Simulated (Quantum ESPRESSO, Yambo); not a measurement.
# BN (R3m): Bethe-Salpeter spectra with Yambo, part 4 of 5

Aim: follow the lowest exciton of BN (R3m) as the mesh is refined.

Quantum ESPRESSO 7.5 and Yambo 5.3.0; LDA and many-body steps on it, plane waves. Known limits of the many-body steps: not at the basis limit; coarse k mesh; bindings not settled in the k mesh.

So far. Step 17 (Empty states on the mesh, 10×10×10 mesh, 12 bands): On this mesh the gap is 4.094 eV. Step 19 (k mesh (10×10×10)): The lowest state lies at 5.590 eV, 1.063 eV under the direct gap.

**20. Triplet (no exchange term)**

Level of this step: Bethe-Salpeter equation on LDA with a scissors shift, plane waves, norm-conserving pseudopotentials (Yambo).

Input file bse13.in:

```
optics
bss
bse
em1s
dipoles
rim_cut
RandQpts= 1000000
RandGvec= 1 RL
Chimod= "HARTREE"
BSKmod= "SEX"
BSEmod= "resonant"
BSSmod= "d"
BSENGexx= 1 RL
BSENGBlk= 4 Ry
% BSEQptR
 1 | 1 |
%
% BSEBands
 3 | 5 |
%
% BEnRange
 0 | 9 | eV
%
% BDmRange
 0.1 | 0.1 | eV
%
BEnSteps= 181
% BLongDir
 1 | 0 | 0 |
%
% BndsRnXs
 1 | 12 |
%
NGsBlkXs= 4 Ry
% LongDrXs
 1 | 1 | 1 |
%
% KfnQP_E
 1.872 | 1.0 | 1.0 |
%
WRbsWF
FFTGvecs= 32 Ry
```

Command:

```bash
OMP_NUM_THREADS=1 mpirun -n 8 yambo -F bse13.in -J bse13,bse12_W -C bse13 > bse13.log
```

What it wrote:

```text
 Yambo, version 5.3.0

 [02] CORE Variables Setup
 =========================

  [... cell, symmetries and grids as in the set-up ...]

  [02.05] Energies & Occupations
  ==============================

  [X] === General ===
  [X] Electronic Temperature                        :  0.000000  0.000000 [eV K]
  [X] Bosonic    Temperature                        :  0.000000  0.000000 [eV K]
  [X] Finite Temperature mode                       : no
  [X] El. density                                   :  0.43741E+24 [cm-3]
[...]
=========================================

  [WARNING] [r,Vnl^pseudo] included in position and velocity dipoles.

  [WARNING] In case H contains other non local terms, these are neglected

 [07] Static Dielectric Matrix
 =============================

    [08.01.05.02] Main kernel loop
    ==============================

    [08.01.05.03] Wave-Function Phases
    ==================================

    [BSE] WF phases found       :  75.74234 [o/o]

   [08.01.06] BSE solver(s) @q1
   ============================

   [SLK-Digonalization]  Pools        :  2
   [SLK-Digonalization]  BLACS grid   :  2  2

   [08.01.07] Diago Solver @q1
   ===========================

 [11] Game Over & Game summary
```

8 MPI ranks of AMD EPYC 7B13 (Zen 3), shared host.

The lowest triplet lies at 5.507 eV; without spin-orbit coupling triplets are dark, so no spectrum is read.

**21. Empty states on the mesh, 12×12×12 mesh, 12 bands**

This step: Quantum ESPRESSO 7.5; DFT, LDA, plane waves, norm-conserving pseudopotentials.

Input file pw.in:

```
&control
  calculation = 'nscf'
  prefix = 'x'
  outdir = 'o'
  pseudo_dir = 'pseudo'
/
&system
  ibrav = 0
  nat = 2
  ntyp = 2
  ecutwfc = 72.0
  nbnd = 12
  force_symmorphic = .true.
/
&electrons
  conv_thr = 1e-9
  electron_maxstep = 80
  diago_full_acc = .true.
  diago_thr_init = 5e-6
/
ATOMIC_SPECIES
  B 10.81 B.upf
  N 14.007 N.upf
CELL_PARAMETERS angstrom
  1.2511217832 0.7223354983 3.3729344033
  -1.2511217832 0.7223354983 3.3729344033
  0.0000000000 -1.4446709967 3.3729344033
ATOMIC_POSITIONS crystal
  B 0.9996712000 0.9996712000 0.9996712000
  N 0.3327618000 0.3327618000 0.3327618000
K_POINTS automatic
  12 12 12 0 0 0
```

Command:

```bash
OMP_NUM_THREADS=1 mpirun -n 8 pw.x -nk 4 -in pw.in > pw.out
```

What it wrote:

```text
[banner, memory and clock lines left out]
Program PWSCF v.7.5 starts

     Atomic positions and unit cell read from directory:
     o/x.save/

     Message from routine setup:
     using ibrav=0 with symmetry is DISCOURAGED, use correct ibrav instead

     bravais-lattice index     =            0
     lattice parameter (alat)  =       6.9340  a.u.
     unit-cell volume          =     123.4225 (a.u.)^3
     number of atoms/cell      =            2
     number of atomic types    =            2
     number of electrons       =         8.00
[...]
2        N      tau(   2) = (   0.0000000  -0.0000000   0.9176550  )

     number of k points=   189

     Number of k-points >= 100: set verbosity='high' to print them.

     Dense  grid:    10205 G-vectors     FFT dimensions: (  40,  40,  40)

     The potential is recalculated from file :
     o/x.save/charge-density

     Starting wfcs are    8 randomized atomic wfcs +    4 random wfcs

     Band Structure Calculation

     End of band structure calculation

     Number of k-points >= 100: set verbosity='high' to print the bands.

     highest occupied, lowest unoccupied level (ev):     4.2693    8.4011

     XML data file, pseudopotentials, collected wavefunctions
```

Run time: 4.6 s. Hardware: 8 MPI ranks; peak memory 0.38 GiB; 35 s of CPU time.

This step gave:

```yaml
gap: 4.132 eV
k_of_the_valence_top: 0, 0.3333, -0.3333
k_of_the_conduction_bottom: 0, -0.5, -0.5
least_direct_gap: 4.588 eV
k_points_computed: 189
lowest_point_of_the_top_converged_band_above_the_valence_top: 23.53 eV
```

On this mesh the gap is 4.132 eV.

**22. Conversion and set-up**

This step: Yambo 5.3.0; conversion and set-up on LDA, plane waves, norm-conserving pseudopotentials.

Command:

```bash
(cd o/x.save; p2y > p2y.log; mv SAVE ../..); yambo > setup.log
```

What it wrote:

```text
 Yambo, version 5.3.0

 [02] CORE Variables Setup
 =========================

  [02.01] Unit cells
  ==================

  Cell kind             :  Unknown
  Atoms in the cell     :  B  N
  number of B  atoms    :  1
  number of N  atoms    :  1

  List of atomic masses
  Mass of B     :  10.81000
  Mass of N     :  14.00700

  List of atomic coordinates    : [cc]
  B1       :  0.16754E-15 -0.18891E-09   19.115      order 1
  N1       :  0.64122E-17 -0.62883E-10   6.3630      order 2

  Alat factors          :  6.373922  6.373922  6.373922 [a.u.]
[...]
BZ  Q-points                                      :  1728

 K/Q-points units:
 rlu = crystal or reduced units; cc = cartesian coordinates; iku = interal k-units

 Q [  1]        [rlu]:  0.000000  0.000000  0.000000
 Q [  2]        [rlu]:  0.14890E-16  0.14890E-16  0.83333E-01
 Q [  3]        [rlu]:  0.29780E-16  0.29780E-16  0.16667
[...]
[... 38 further rows ...]
 Q [ 49]        [rlu]:  0.083333  0.083333  0.500000
 Q [ 50]        [rlu]:  0.083333  0.083333 -0.416667

 Remaining 139 points informations can be written running with -fatlog

  [03.01] X indexes
  =================

   [03.01.01] Sigma indexes
   ========================

 [06] Game Over & Game summary
```

**23. k mesh (12×12×12)**

This step: Bethe-Salpeter equation on LDA with a scissors shift, plane waves, norm-conserving pseudopotentials.

bse15.in, as its differences from bse13.in of step 20:

```diff
@@ -12,3 +12,3 @@
 BSSmod= "d"
-BSENGexx= 1 RL
+BSENGexx= 20 Ry
 BSENGBlk= 4 Ry
```

Command:

```bash
OMP_NUM_THREADS=1 mpirun -n 8 yambo -F bse15.in -J bse15 -C bse15 > bse15.log
```

What it wrote:

```text
 Yambo, version 5.3.0

 [02] CORE Variables Setup
 =========================

  [... cell, symmetries and grids as in the set-up ...]

  [02.05] Energies & Occupations
  ==============================

  [X] === General ===
  [X] Electronic Temperature                        :  0.000000  0.000000 [eV K]
  [X] Bosonic    Temperature                        :  0.000000  0.000000 [eV K]
  [X] Finite Temperature mode                       : no
  [X] El. density                                   :  0.43741E+24 [cm-3]
[...]
==========================================================

   [BSE] Exchange components :  189
   [BSE] Correlation components :   23  263

    [08.01.05.01] Screened interaction header I/O
    =============================================

    [08.01.05.02] Main kernel loop
    ==============================

    [08.01.05.03] Wave-Function Phases
    ==================================

    [BSE] WF phases found       :  79.87948 [o/o]

   [08.01.06] BSE solver(s) @q1
   ============================

   [SLK-Digonalization]  Pools        :  2
   [SLK-Digonalization]  BLACS grid   :  2  2

   [08.01.07] Diago Solver @q1
   ===========================

 [11] Game Over & Game summary
```

Hardware: 8 MPI ranks.

This step gave:

* transitions in the window: 3456
* direct gap of the transition levels: 6.460 eV
* lowest state: 5.566 eV
* first strong exciton (over a fiftieth of the strongest listed): 5.566 eV
* binding of the lowest state below the direct gap: 0.8940 eV
* Coulomb term of one mesh cell: 0.3284 eV

The lowest state lies at 5.566 eV, 0.894 eV under the direct gap.

**24. Triplet (no exchange term)**

bse16.in, as its differences from bse15.in of step 23:

```diff
@@ -12,3 +12,3 @@
 BSSmod= "d"
-BSENGexx= 20 Ry
+BSENGexx= 1 RL
 BSENGBlk= 4 Ry
```

Command:

```bash
OMP_NUM_THREADS=1 mpirun -n 8 yambo -F bse16.in -J bse16,bse15_W -C bse16 > bse16.log
```

What it wrote:

```text
 Yambo, version 5.3.0

 [02] CORE Variables Setup
 =========================

  [... cell, symmetries and grids as in the set-up ...]

  [02.05] Energies & Occupations
  ==============================

  [X] === General ===
  [X] Electronic Temperature                        :  0.000000  0.000000 [eV K]
  [X] Bosonic    Temperature                        :  0.000000  0.000000 [eV K]
  [X] Finite Temperature mode                       : no
  [X] El. density                                   :  0.43741E+24 [cm-3]
[...]
=========================================

  [WARNING] [r,Vnl^pseudo] included in position and velocity dipoles.

  [WARNING] In case H contains other non local terms, these are neglected

 [07] Static Dielectric Matrix
 =============================

    [08.01.05.02] Main kernel loop
    ==============================

    [08.01.05.03] Wave-Function Phases
    ==================================

    [BSE] WF phases found       :  79.87948 [o/o]

   [08.01.06] BSE solver(s) @q1
   ============================

   [SLK-Digonalization]  Pools        :  2
   [SLK-Digonalization]  BLACS grid   :  2  2

   [08.01.07] Diago Solver @q1
   ===========================

 [11] Game Over & Game summary
```

The lowest triplet lies at 5.489 eV; without spin-orbit coupling triplets are dark, so no spectrum is read.

**25. Empty states on the mesh, 14×14×14 mesh, 12 bands**

This step: Quantum ESPRESSO 7.5; DFT, LDA, plane waves, norm-conserving pseudopotentials.

pw.in, as its differences from that of step 21:

```diff
@@ -31,2 +31,2 @@
 K_POINTS automatic
-  12 12 12 0 0 0
+  14 14 14 0 0 0
```

Command:

```bash
OMP_NUM_THREADS=1 mpirun -n 8 pw.x -nk 4 -in pw.in > pw.out
```

What it wrote:

```text
[banner, memory and clock lines left out]
Program PWSCF v.7.5 starts

     Atomic positions and unit cell read from directory:
     o/x.save/

     Message from routine setup:
     using ibrav=0 with symmetry is DISCOURAGED, use correct ibrav instead

     bravais-lattice index     =            0
     lattice parameter (alat)  =       6.9340  a.u.
     unit-cell volume          =     123.4225 (a.u.)^3
     number of atoms/cell      =            2
     number of atomic types    =            2
     number of electrons       =         8.00
[...]
2        N      tau(   2) = (   0.0000000  -0.0000000   0.9176550  )

     number of k points=   288

     Number of k-points >= 100: set verbosity='high' to print them.

     Dense  grid:    10205 G-vectors     FFT dimensions: (  40,  40,  40)

     The potential is recalculated from file :
     o/x.save/charge-density

     Starting wfcs are    8 randomized atomic wfcs +    4 random wfcs

     Band Structure Calculation

     End of band structure calculation

     Number of k-points >= 100: set verbosity='high' to print the bands.

     highest occupied, lowest unoccupied level (ev):     4.3219    8.4011

     XML data file, pseudopotentials, collected wavefunctions
```

Elapsed: 5.4 s, on 8 MPI ranks; peak memory 0.38 GiB.

Numbers from this step:

| Item | Value |
| --- | --- |
| gap | 4.079 eV |
| k of the valence top | 0.1429, -0.5, -0.1429 |
| k of the conduction bottom | 0, -0.5, -0.5 |
| least direct gap | 4.655 eV |
| k points computed | 288 |
| lowest point of the top converged band, above the valence top | 23.39 eV |

On this mesh the gap is 4.079 eV.

**26. Conversion and set-up**

This step: Yambo 5.3.0; conversion and set-up on LDA, plane waves, norm-conserving pseudopotentials.

Command:

```bash
(cd o/x.save; p2y > p2y.log; mv SAVE ../..); yambo > setup.log
```

What it wrote:

```text
 Yambo, version 5.3.0

 [02] CORE Variables Setup
 =========================

  [02.01] Unit cells
  ==================

  Cell kind             :  Unknown
  Atoms in the cell     :  B  N
  number of B  atoms    :  1
  number of N  atoms    :  1

  List of atomic masses
  Mass of B     :  10.81000
  Mass of N     :  14.00700

  List of atomic coordinates    : [cc]
  B1       :  0.16754E-15 -0.18891E-09   19.115      order 1
  N1       :  0.64122E-17 -0.62883E-10   6.3630      order 2

  Alat factors          :  6.373922  6.373922  6.373922 [a.u.]
[...]
BZ  Q-points                                      :  2744

 K/Q-points units:
 rlu = crystal or reduced units; cc = cartesian coordinates; iku = interal k-units

 Q [  1]        [rlu]:  0.000000  0.000000  0.000000
 Q [  2]        [rlu]: -0.16965E-17 -0.51660E-17  0.71429E-01
 Q [  3]        [rlu]:  0.10685E-16  0.10685E-16  0.14286
[...]
[... 38 further rows ...]
 Q [ 49]        [rlu]:  0.59808E-16  0.35714      0.35714
 Q [ 50]        [rlu]:  0.11789E-15  0.35714      0.42857

 Remaining 238 points informations can be written running with -fatlog

  [03.01] X indexes
  =================

   [03.01.01] Sigma indexes
   ========================

 [06] Game Over & Game summary
```

**27. k mesh (14×14×14)**

This step: Bethe-Salpeter equation on LDA with a scissors shift, plane waves, norm-conserving pseudopotentials.

bse18.in, as its differences from bse16.in of step 24:

```diff
@@ -12,3 +12,3 @@
 BSSmod= "d"
-BSENGexx= 1 RL
+BSENGexx= 20 Ry
 BSENGBlk= 4 Ry
```

Command:

```bash
OMP_NUM_THREADS=1 mpirun -n 8 yambo -F bse18.in -J bse18 -C bse18 > bse18.log
```

What it wrote:

```text
 Yambo, version 5.3.0

 [02] CORE Variables Setup
 =========================

  [... cell, symmetries and grids as in the set-up ...]

  [02.05] Energies & Occupations
  ==============================

  [X] === General ===
  [X] Electronic Temperature                        :  0.000000  0.000000 [eV K]
  [X] Bosonic    Temperature                        :  0.000000  0.000000 [eV K]
  [X] Finite Temperature mode                       : no
  [X] El. density                                   :  0.43741E+24 [cm-3]
[...]
==========================================================

   [BSE] Exchange components :  189
   [BSE] Correlation components :   23  263

    [08.01.05.01] Screened interaction header I/O
    =============================================

    [08.01.05.02] Main kernel loop
    ==============================

    [08.01.05.03] Wave-Function Phases
    ==================================

    [BSE] WF phases found       :  82.33989 [o/o]

   [08.01.06] BSE solver(s) @q1
   ============================

   [SLK-Digonalization]  Pools        :  2
   [SLK-Digonalization]  BLACS grid   :  2  2

   [08.01.07] Diago Solver @q1
   ===========================

 [11] Game Over & Game summary
```

This step gave:

| Item | Value |
| --- | --- |
| transitions in the window | 5488 |
| direct gap of the transition levels | 6.527 eV |
| lowest state | 5.573 eV |
| first strong exciton (over a fiftieth of the strongest listed) | 5.573 eV |
| binding of the lowest state below the direct gap | 0.9536 eV |
| Coulomb term of one mesh cell | 0.2815 eV |

The lowest state lies at 5.573 eV, 0.954 eV under the direct gap.

The ε₂ has structure finer than the step of the table below, so its rows give means over 0.25 eV, whole bins alone (the curve runs from 0 to 9 eV). Peaks (eV: height): BSE 5.550: 42.5, 6.300: 14.5; no electron-hole interaction 6.600: 8.02, 7.400: 14.0.

Field along x; broadening 0.1 eV; transition window only. Limits: finite bands, cutoff and mesh. Table of ε₂ by photon energy; means over each step:

```tsv
photon energy (eV)	BSE	no electron-hole interaction
0.25	0.0226	0.0132
0.50	0.0247	0.0141
0.75	0.0272	0.0152
1.00	0.0301	0.0164
1.25	0.0335	0.0177
1.50	0.0375	0.0192
1.75	0.0423	0.0209
2.00	0.0480	0.0229
2.25	0.0550	0.0251
2.50	0.0637	0.0278
2.75	0.0747	0.0308
3.00	0.0889	0.0344
3.25	0.108	0.0387
3.50	0.133	0.0439
3.75	0.169	0.0502
4.00	0.223	0.0580
4.25	0.309	0.0680
4.50	0.457	0.0809
4.75	0.755	0.0982
5.00	1.51	0.122
5.25	4.73	0.157
5.50	27.7	0.212
5.75	15.0	0.307
6.00	5.75	0.508
6.25	11.8	1.18
6.50	5.81	5.23
6.75	3.17	5.23
7.00	1.88	10.1
7.25	1.41	11.8
7.50	1.35	11.4
7.75	1.18	8.31
8.00	0.912	6.74
8.25	0.861	5.35
8.50	0.749	3.39
8.75	0.572	3.44
```

[end of part 4 of 5]

[Paths, hosts, dates, memory and timing lines, banners, echoed tables and standing remarks are left out of the program output.]

[Logs are printed without paths, hosts, clocks, repeated set-up lines and the standing remarks that a program may print on its own settings, such as how far it seeks lower states.]

[Runs of the session that timed out or met a known fault of the program may be left out.]

[Hosts, paths, dates, database ids (printed as entryN), source tags and the programs' standing remarks are cut or masked in the printed files.]
